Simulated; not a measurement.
# Fermi-contact shifts in K3NiO2

Aim: the shifts that the unpaired electrons of Ni give to the NMR lines of 39K and 17O in K3NiO2 at 340 K.

Calculated with an electronic-structure code; DFT, PBEsol+U, plane-wave PAW, default files (PAW set soft_2), collinear spin, scalar-relativistic.

### 1. Starting point

The structure is tetragonal, space group P4_2/mnm (No. 136). Conventional cell: a = 6.113 Å, b = 6.113 Å, c = 7.041 Å, α = 90.00°, β = 90.00°, γ = 90.00°. Nearest to Ni lie 2 O at 1.79 Å. Nearest to K lie 2 O at 2.53 Å. Nearest to K lie 4 O at 2.81 Å. Nearest to O lie 1 Ni at 1.79 Å and 5 K at 2.53 to 2.81 Å. Farther neighbours and most contacts between anions are not listed.

The cell is a computed entry of the Materials Project; it need not be the form that is stable at ambient conditions. The atoms were relaxed beforehand at this level of theory at fixed cell, with all moments parallel.

### 2. Saturated spin state

With all Ni moments parallel, the spin density at each nucleus is that of the fully magnetised paramagnet. A Hubbard U holds the open shell closer to the ion than the plain functional does, which changes how much spin reaches the ligands.

Input file input.yaml:

```yaml
crystal:
  lattice:
    - [6.113448, 0.0, 0.0]
    - [0.0, 6.113448, 0.0]
    - [0.0, 0.0, 7.041111]
  atoms:
    - { symbol: Ni, position: [0.0, 0.0, 0.0], spin: 1.0 }
    - { symbol: Ni, position: [0.5, 0.5, 0.5], spin: 1.0 }
    - { symbol: K, position: [0.5, 0.5, 0.0] }
    - { symbol: K, position: [0.0, 0.0, 0.5] }
    - { symbol: K, position: [0.5, 0.0, 0.25] }
    - { symbol: K, position: [0.0, 0.5, 0.75] }
    - { symbol: K, position: [0.5, 0.0, 0.75] }
    - { symbol: K, position: [0.0, 0.5, 0.25] }
    - { symbol: O, position: [0.2070478176, 0.7929521824, 0.0] }
    - { symbol: O, position: [0.7929521824, 0.2070478176, 0.0] }
    - { symbol: O, position: [0.2929521824, 0.2929521824, 0.5] }
    - { symbol: O, position: [0.7070478176, 0.7070478176, 0.5] }
magnetization:
  spin_polarized: true
kpoints:
  mp_grid: { grid: [4, 4, 3] }
scf:
  lower_state_search: "off"
  occupations: { method: fermi_dirac, width: 0.02 }
hamiltonian:
  xc: pbesol
  hubbard: [{ species: Ni, l: d, u_eff: 5 }]
output:
  efg:
    contact_densities: true
    quadrupole_moments_barn: { Ni: 0.162, K: 0.0603, O: -0.02558 }
  forces: false
  write_density: true
  write_potential: true
  elf: true
  volumetric_format: npy
```

Launch:

```bash
$ dft run input.yaml --threads 4 --pin off --max-ram 8192MiB --backend cpu --events-out ev --progress --plain --runs-dir out
```

Numbers of over 12 decimals in the logs are rounded to 6 here.

The log of the run:

```text
[a pick of lines, long numbers rounded; other set-up, energy and force rows are left out]
Functional definition: PBEsol
Crystal: 12 atoms, lattice volume = 263.156 Å³
Basis set: ecut = 420 eV, 5179 PW (Γ)
Symmetry: 16 space group operations
Magnetic group: BNS 136.495 (UNI 1155), of the structure as read, at distance tolerance 6.4e-5 Å
k-points: 12 of 48
Functional: x = pbesol(κ = 0.804, μ = 0.123457), c = pbesol(β = 0.046)
SCF iter   1: F=—  HF=-22954.349325 eV  |F-HF|=—  |Δ(HF+E_count)|=         —  Δρ=1.00e-1 (↑5.82e-2 ↓1.00e-1)  dr2=5.80e1  dr2_m=1.49e0  M=2.000 μB ∫|m|=2.166 μB  β_m=0.30  ethr=3.10e-3  ⟨swp⟩=7.2  Hψ=6499  notcnv=0  defer=8
preconditioner: auto → Kerker (q_TF=auto, 2.373 Å⁻¹)  [metal: Δε(μ)=0.012 eV  Ē_g=12.259 eV  σ=0.020 eV  W_gap=0.15  n_scr=64 (ndim 8)  ℏωp=21.2 eV  f_vac=0.000  D(μ)=9.21/eV (n_scr^D=80)]
SCF iter   2: F=—  HF=-22947.417019 eV  |F-HF|=—  |Δ(HF+E_count)|=    6.93e0  Δρ=4.52e-2 (↑2.48e-2 ↓4.52e-2)  dr2=6.58e0  dr2_m=4.73e-1  M=2.000 μB ∫|m|=2.525 μB  β_m=1.00  ethr=3.10e-3  ⟨swp⟩=3.1  Hψ=4135  notcnv=0  defer=149
SCF iter   3: F=—  HF=-22946.974706 eV  |F-HF|=—  |Δ(HF+E_count)|=   4.42e-1  Δρ=2.35e-2 (↑1.45e-2 ↓2.35e-2)  dr2=1.97e0  dr2_m=1.12e-1  M=2.000 μB ∫|m|=2.517 μB  β_m=0.30  ethr=3.10e-3  ⟨swp⟩=3.0  Hψ=3541  notcnv=0  defer=144
SCF iter   4: F=—  HF=-22947.280737 eV  |F-HF|=—  |Δ(HF+E_count)|=   3.06e-1  Δρ=1.61e-2 (↑8.63e-3 ↓1.61e-2)  dr2=8.05e-1  dr2_m=7.34e-2  M=2.000 μB ∫|m|=2.540 μB  β_m=1.00  ethr=1.73e-3  ⟨swp⟩=2.0  Hψ=1993  notcnv=0  defer=142
SCF iter   5: F=—  HF=-22947.472490 eV  |F-HF|=—  |Δ(HF+E_count)|=   1.92e-1  Δρ=4.17e-3 (↑3.93e-3 ↓4.17e-3)  dr2=1.11e-1  dr2_m=2.92e-3  M=2.000 μB ∫|m|=2.541 μB  β_m=1.00  ethr=7.07e-4  ⟨swp⟩=2.9  Hψ=3066  notcnv=0  defer=142
SCF iter   6: F=—  HF=-22947.765766 eV  |F-HF|=—  |Δ(HF+E_count)|=   2.93e-1  Δρ=4.50e-3 (↑2.27e-3 ↓4.50e-3)  dr2=1.17e-1  dr2_m=6.56e-3  M=2.000 μB ∫|m|=2.532 μB  β_m=1.00  ethr=9.70e-5  ⟨swp⟩=2.2  Hψ=2746  notcnv=0  defer=142
SCF iter   7: F=—  HF=-22947.942854 eV  |F-HF|=—  |Δ(HF+E_count)|=   1.77e-1  Δρ=1.74e-3 (↑1.74e-3 ↓1.41e-3)  dr2=1.35e-2  dr2_m=5.36e-4  M=2.000 μB ∫|m|=2.498 μB  β_m=1.00  ethr=9.70e-5  ⟨swp⟩=3.1  Hψ=2517  notcnv=0  defer=165
SCF iter   8: F=—  HF=-22948.053673 eV  |F-HF|=—  |Δ(HF+E_count)|=   1.11e-1  Δρ=2.04e-3 (↑7.72e-4 ↓2.04e-3)  dr2=1.57e-2  dr2_m=2.05e-3  M=2.000 μB ∫|m|=2.485 μB  β_m=1.00  ethr=1.18e-5  ⟨swp⟩=2.5  Hψ=3136  notcnv=0  defer=165
SCF iter   9: F=—  HF=-22948.118054 eV  |F-HF|=—  |Δ(HF+E_count)|=   6.44e-2  Δρ=9.24e-4 (↑4.70e-4 ↓9.24e-4)  dr2=2.27e-3  dr2_m=3.46e-4  M=2.000 μB ∫|m|=2.465 μB  β_m=1.00  ethr=1.18e-5  ⟨swp⟩=2.5  Hψ=2429  notcnv=0  defer=165
SCF iter  10: F=—  HF=-22948.158518 eV  |F-HF|=—  |Δ(HF+E_count)|=   4.05e-2  Δρ=8.32e-4 (↑3.57e-4 ↓8.32e-4)  dr2=1.58e-3  dr2_m=3.59e-4  M=2.000 μB ∫|m|=2.453 μB  β_m=1.00  ethr=1.99e-6  ⟨swp⟩=2.1  Hψ=2839  notcnv=0  defer=165
[...]
SCF iter  13: F=—  HF=-22948.207393 eV  |F-HF|=—  |Δ(HF+E_count)|=   8.94e-3  Δρ=6.26e-4 (↑2.80e-4 ↓6.26e-4)  dr2=2.08e-3  dr2_m=8.31e-5  M=2.000 μB ∫|m|=2.430 μB  β_m=1.00  ethr=1.11e-6  ⟨swp⟩=2.0  Hψ=2033  notcnv=0  defer=165
SCF iter  14: F=—  HF=-22948.213255 eV  |F-HF|=—  |Δ(HF+E_count)|=   5.86e-3  Δρ=6.95e-4 (↑6.15e-4 ↓6.95e-4)  dr2=3.69e-3  dr2_m=2.30e-5  M=2.000 μB ∫|m|=2.421 μB  β_m=0.30  ethr=1.11e-6  ⟨swp⟩=2.2  Hψ=2850  notcnv=0  defer=165
SCF iter  15: F=—  HF=-22948.216058 eV  |F-HF|=—  |Δ(HF+E_count)|=   2.80e-3  Δρ=2.73e-4 (↑2.73e-4 ↓1.45e-4)  dr2=1.98e-4  dr2_m=5.22e-5  M=2.000 μB ∫|m|=2.420 μB  β_m=0.51  ethr=1.11e-6  ⟨swp⟩=2.0  Hψ=2603  notcnv=0  defer=165
SCF iter  16: F=—  HF=-22948.219752 eV  |F-HF|=—  |Δ(HF+E_count)|=   3.69e-3  Δρ=4.43e-4 (↑4.43e-4 ↓3.47e-4)  dr2=8.41e-4  dr2_m=7.63e-5  M=2.000 μB ∫|m|=2.413 μB  β_m=0.63  ethr=1.73e-7  ⟨swp⟩=2.0  Hψ=3014  notcnv=0  defer=165
SCF iter  17: F=—  HF=-22948.221121 eV  |F-HF|=—  |Δ(HF+E_count)|=   1.37e-3  Δρ=3.65e-4 (↑2.57e-4 ↓3.65e-4)  dr2=5.50e-4  dr2_m=5.88e-5  M=2.000 μB ∫|m|=2.407 μB  β_m=0.61  ethr=1.73e-7  ⟨swp⟩=2.1  Hψ=3021  notcnv=0  defer=165
SCF iter  18: F=—  HF=-22948.221086 eV  |F-HF|=—  |Δ(HF+E_count)|=   3.52e-5  Δρ=1.72e-4 (↑4.47e-5 ↓1.72e-4)  dr2=8.77e-5  dr2_m=1.74e-5  M=2.000 μB ∫|m|=2.404 μB  β_m=0.72  ethr=1.73e-7  ⟨swp⟩=2.0  Hψ=2849  notcnv=0  defer=165
SCF iter  19: F=—  HF=-22948.221104 eV  |F-HF|=—  |Δ(HF+E_count)|=   1.76e-5  Δρ=3.28e-5 (↑2.35e-5 ↓3.28e-5)  dr2=3.54e-6  dr2_m=1.47e-6  M=2.000 μB ∫|m|=2.401 μB  β_m=0.86  ethr=7.70e-8  ⟨swp⟩=2.0  Hψ=2342  notcnv=0  defer=165
SCF iter  20: F=—  HF=-22948.221106 eV  |F-HF|=—  |Δ(HF+E_count)|=   2.12e-6  Δρ=2.50e-5 (↑7.44e-6 ↓2.50e-5)  dr2=1.93e-6  dr2_m=2.14e-7  M=2.000 μB ∫|m|=2.399 μB  β_m=0.93  ethr=3.11e-9  ⟨swp⟩=2.0  Hψ=2283  notcnv=0  defer=165
SCF iter  21: F=—  HF=-22948.221106 eV  |F-HF|=—  |Δ(HF+E_count)|=   6.70e-8  Δρ=7.73e-6 (↑7.73e-6 ↓6.25e-6)  dr2=3.79e-7  dr2_m=2.45e-9  M=2.000 μB ∫|m|=2.399 μB  β_m=0.96  ethr=1.69e-9  ⟨swp⟩=2.0  Hψ=2427  notcnv=0  defer=165
SCF iter  22: F=-22948.221106 eV  HF=-22948.221106 eV  |F-HF|=2.46e-8  |Δ(HF+E_count)|=   1.17e-8  Δρ=2.15e-6 (↑2.15e-6 ↓1.26e-6)  dr2=2.70e-8  dr2_m=9.79e-10  M=2.000 μB ∫|m|=2.399 μB  ethr=8.77e-11  ⟨swp⟩=10.0  Hψ=6672  notcnv=0
SCF 1 converged in 22 iterations: F = -22948.221106 eV  dr2 = 2.70e-8
SCF converged after 22 iterations
Magnetization: 2.0000 μB (58.0000 up, 56.0000 down)
Absolute magnetization: 2.3973 μB (∫|ρ↑−ρ↓|, with the PAW one-centre terms)
Per-site moments (μB) at R_I (Å): [(0.881504, 0.738407), (0.881504, 0.738407), (-0.00144504, 1.044773), (-0.00144504, 1.044773), (-0.00151269, 1.160017), (-0.00151269, 1.160017), (-0.00151269, 1.160017), (-0.00151269, 1.160017), (0.043012, 0.738407), (0.043012, 0.738407), (0.043012, 0.738407), (0.043012, 0.738407)]
Free energy (F): -22948.221106 eV
Fermi energy:    6.060123 eV
--- PAW observables at the nuclei: V_zz in 10²¹ V/m², potentials from the cell's mean, atoms counted from 1 ---
  atom   1  Ni V_zz =   -21.414178   η = 0.6697   by run symmetry: allowed   C_q = -83.8824 MHz
            electrostatic potential = -3564.664477 V   contact ρ = 130131.828659 e/Å³   contact ρ_s (e/Å³): all electrons -1.497344, valence +1.241716
  atom   2  Ni V_zz =   -21.414178   η = 0.6697   by run symmetry: allowed   C_q = -83.8824 MHz
            electrostatic potential = -3564.664477 V   contact ρ = 130131.828659 e/Å³   contact ρ_s (e/Å³): all electrons -1.497344, valence +1.241716
  atom   3  K  V_zz =    -7.296173   η = 0.3722   by run symmetry: allowed   C_q = -10.6382 MHz
            electrostatic potential = -2063.473252 V   contact ρ = 34666.088583 e/Å³   contact ρ_s (e/Å³): all electrons -0.137488, valence -0.136631
  atom   4  K  V_zz =    -7.296173   η = 0.3722   by run symmetry: allowed   C_q = -10.6382 MHz
            electrostatic potential = -2063.473252 V   contact ρ = 34666.088583 e/Å³   contact ρ_s (e/Å³): all electrons -0.137488, valence -0.136631
  atom   5  K  V_zz =    -0.280230   η = 0.0000   by run symmetry: allowed   C_q = -0.4086 MHz
            electrostatic potential = -2064.101246 V   contact ρ = 34666.653291 e/Å³   contact ρ_s (e/Å³): all electrons -0.089243, valence -0.089066
  atom   6  K  V_zz =    -0.280230   η = 0.0000   by run symmetry: allowed   C_q = -0.4086 MHz
            electrostatic potential = -2064.101246 V   contact ρ = 34666.653291 e/Å³   contact ρ_s (e/Å³): all electrons -0.089243, valence -0.089066
  atom   7  K  V_zz =    -0.280230   η = 0.0000   by run symmetry: allowed   C_q = -0.4086 MHz
            electrostatic potential = -2064.101246 V   contact ρ = 34666.653291 e/Å³   contact ρ_s (e/Å³): all electrons -0.089243, valence -0.089066
  atom   8  K  V_zz =    -0.280230   η = 0.0000   by run symmetry: allowed   C_q = -0.4086 MHz
            electrostatic potential = -2064.101246 V   contact ρ = 34666.653291 e/Å³   contact ρ_s (e/Å³): all electrons -0.089243, valence -0.089066
  atom   9  O  V_zz =    -3.441239   η = 0.6551   by run symmetry: allowed   C_q = +2.1285 MHz
            electrostatic potential = -620.281121 V   contact ρ = 2144.349255 e/Å³   contact ρ_s (e/Å³): all electrons -0.030273, valence +0.056157
  atom  10  O  V_zz =    -3.441239   η = 0.6551   by run symmetry: allowed   C_q = +2.1285 MHz
            electrostatic potential = -620.281121 V   contact ρ = 2144.349255 e/Å³   contact ρ_s (e/Å³): all electrons -0.030273, valence +0.056157
  atom  11  O  V_zz =    -3.441239   η = 0.6551   by run symmetry: allowed   C_q = +2.1285 MHz
            electrostatic potential = -620.281121 V   contact ρ = 2144.349255 e/Å³   contact ρ_s (e/Å³): all electrons -0.030273, valence +0.056157
  atom  12  O  V_zz =    -3.441239   η = 0.6551   by run symmetry: allowed   C_q = +2.1285 MHz
            electrostatic potential = -620.281121 V   contact ρ = 2144.349255 e/Å³   contact ρ_s (e/Å³): all electrons -0.030273, valence +0.056157
--- Band table (eV; the first three rows and the last of 24) ---
  k-point 0 ↑: bands = ["-96.7790", "-96.7790", "-58.1258", "-58.1258", "-57.7328", "-57.7328", "-56.0798", "-56.0798", "-25.0537", "-25.0459", "-24.4403", "-24.4371", "-24.3965", "-24.3869", "-11.3779", "-11.2632", "-11.1404", "-11.1404", "-8.8539", "-8.8539", "-8.6981", "-8.6945", "-8.3812", "-8.3812", "-8.2980", "-8.1063", "-8.0515", "-8.0515", "-7.9530", "-7.9530", "-7.9465", "-7.9465", "-7.8643", "-7.8643", "-7. [...]
  k-point 1 ↑: bands = ["-96.7790", "-96.7790", "-58.1258", "-58.1258", "-57.7328", "-57.7328", "-56.0798", "-56.0798", "-25.0515", "-25.0476", "-24.4295", "-24.4247", "-24.4076", "-24.3996", "-11.3480", "-11.2908", "-11.1392", "-11.1392", "-8.8634", "-8.8634", "-8.7002", "-8.6991", "-8.3800", "-8.3800", "-8.1710", "-8.0480", "-8.0480", "-8.0250", "-7.9632", "-7.9632", "-7.9131", "-7.9131", "-7.9055", "-7.8840", "-7. [...]
  k-point 2 ↑: bands = ["-96.7790", "-96.7790", "-58.1258", "-58.1258", "-57.7328", "-57.7328", "-56.0798", "-56.0798", "-25.0516", "-25.0461", "-24.4408", "-24.4385", "-24.3952", "-24.3885", "-11.4375", "-11.3738", "-11.0469", "-11.0307", "-8.8559", "-8.8532", "-8.7160", "-8.7120", "-8.3856", "-8.3842", "-8.2551", "-8.1385", "-8.0372", "-8.0144", "-7.9676", "-7.9538", "-7.9520", "-7.9454", "-7.8953", "-7.8804", "-7. [...]
  k-point 11 ↓: bands = ["-95.6037", "-95.6037", "-56.6253", "-56.6253", "-56.3262", "-56.3262", "-55.5780", "-55.5780", "-25.0481", "-25.0481", "-24.4319", "-24.4319", "-24.4064", "-24.4064", "-11.2536", "-11.2536", "-11.0273", "-11.0273", "-8.8357", "-8.8357", "-8.7592", "-8.7592", "-8.2891", "-8.2891", "-8.0634", "-8.0634", "-8.0625", "-8.0625", "-8.0061", "-8.0061", "-7.9630", "-7.9630", "-7.8931", "-7.8931", "-7 [...]
Occupation matrices written to <dir>
```

Elapsed: 16 s, on 4 threads of Arm Neoverse V2, shared host; peak memory 0.99 GiB.

The cell holds 2.00 μB on 2 Ni, so S = 0.50. The contact field is B = (2μ₀/3) μB ρ_s, 7.769 T for 1 e/Å³, and A_iso = γB/(2πS) sums over all ions. The valence part leaves out the polarisation of the shells that the files keep in the core (H has none; for Li and Na most or all inner electrons count as valence):

```
site  atom  atoms in cell                     links to Ni  field (T)  valence part (T)  A_iso (MHz)
K(1)     3              2  2 Ni through links of 180° (2)      -1.07             -1.06        -4.25
K(2)     5              4   4 Ni through links of 98° (4)     -0.693            -0.692        -2.76
   O     9              4        bonded to 1 Ni at 1.79 Å     -0.235             0.436         2.72
```

Spin density in the ab plane at fractional z = 0.000, with atoms of Ni and K and O within 0.2 Å of it.

Ten even steps from '_' (0.0 e/Å³) to '@' (2.4 e/Å³), each cell a mean:
```
**..______________________________
__________________________________
__________________________________
__________________________________
__________________________________
__________________________________
__________________________________
__________________________________
__________________________________
__________________________________
__________________________________
__________________________________
__________________________________
__________________________________
__________________________________
..______________________________..
@@..____________________________**
```
Columns run along a (6.1 Å), rows up along b (6.1 Å). Atoms in or near the plane, at fractional coordinates: Ni at (0.00, 0.00), K at (0.50, 0.50), O at (0.21, 0.79), O at (0.79, 0.21).

(Part 1 of 2 ends here.)

[Logs are printed without paths, hosts, clocks, repeated set-up lines and the standing remarks that a program may print on its own settings, such as how far it seeks lower states.]

[Hosts, paths, dates, database ids (printed as entryN), source tags and the programs' standing remarks are cut or masked in the printed files.]
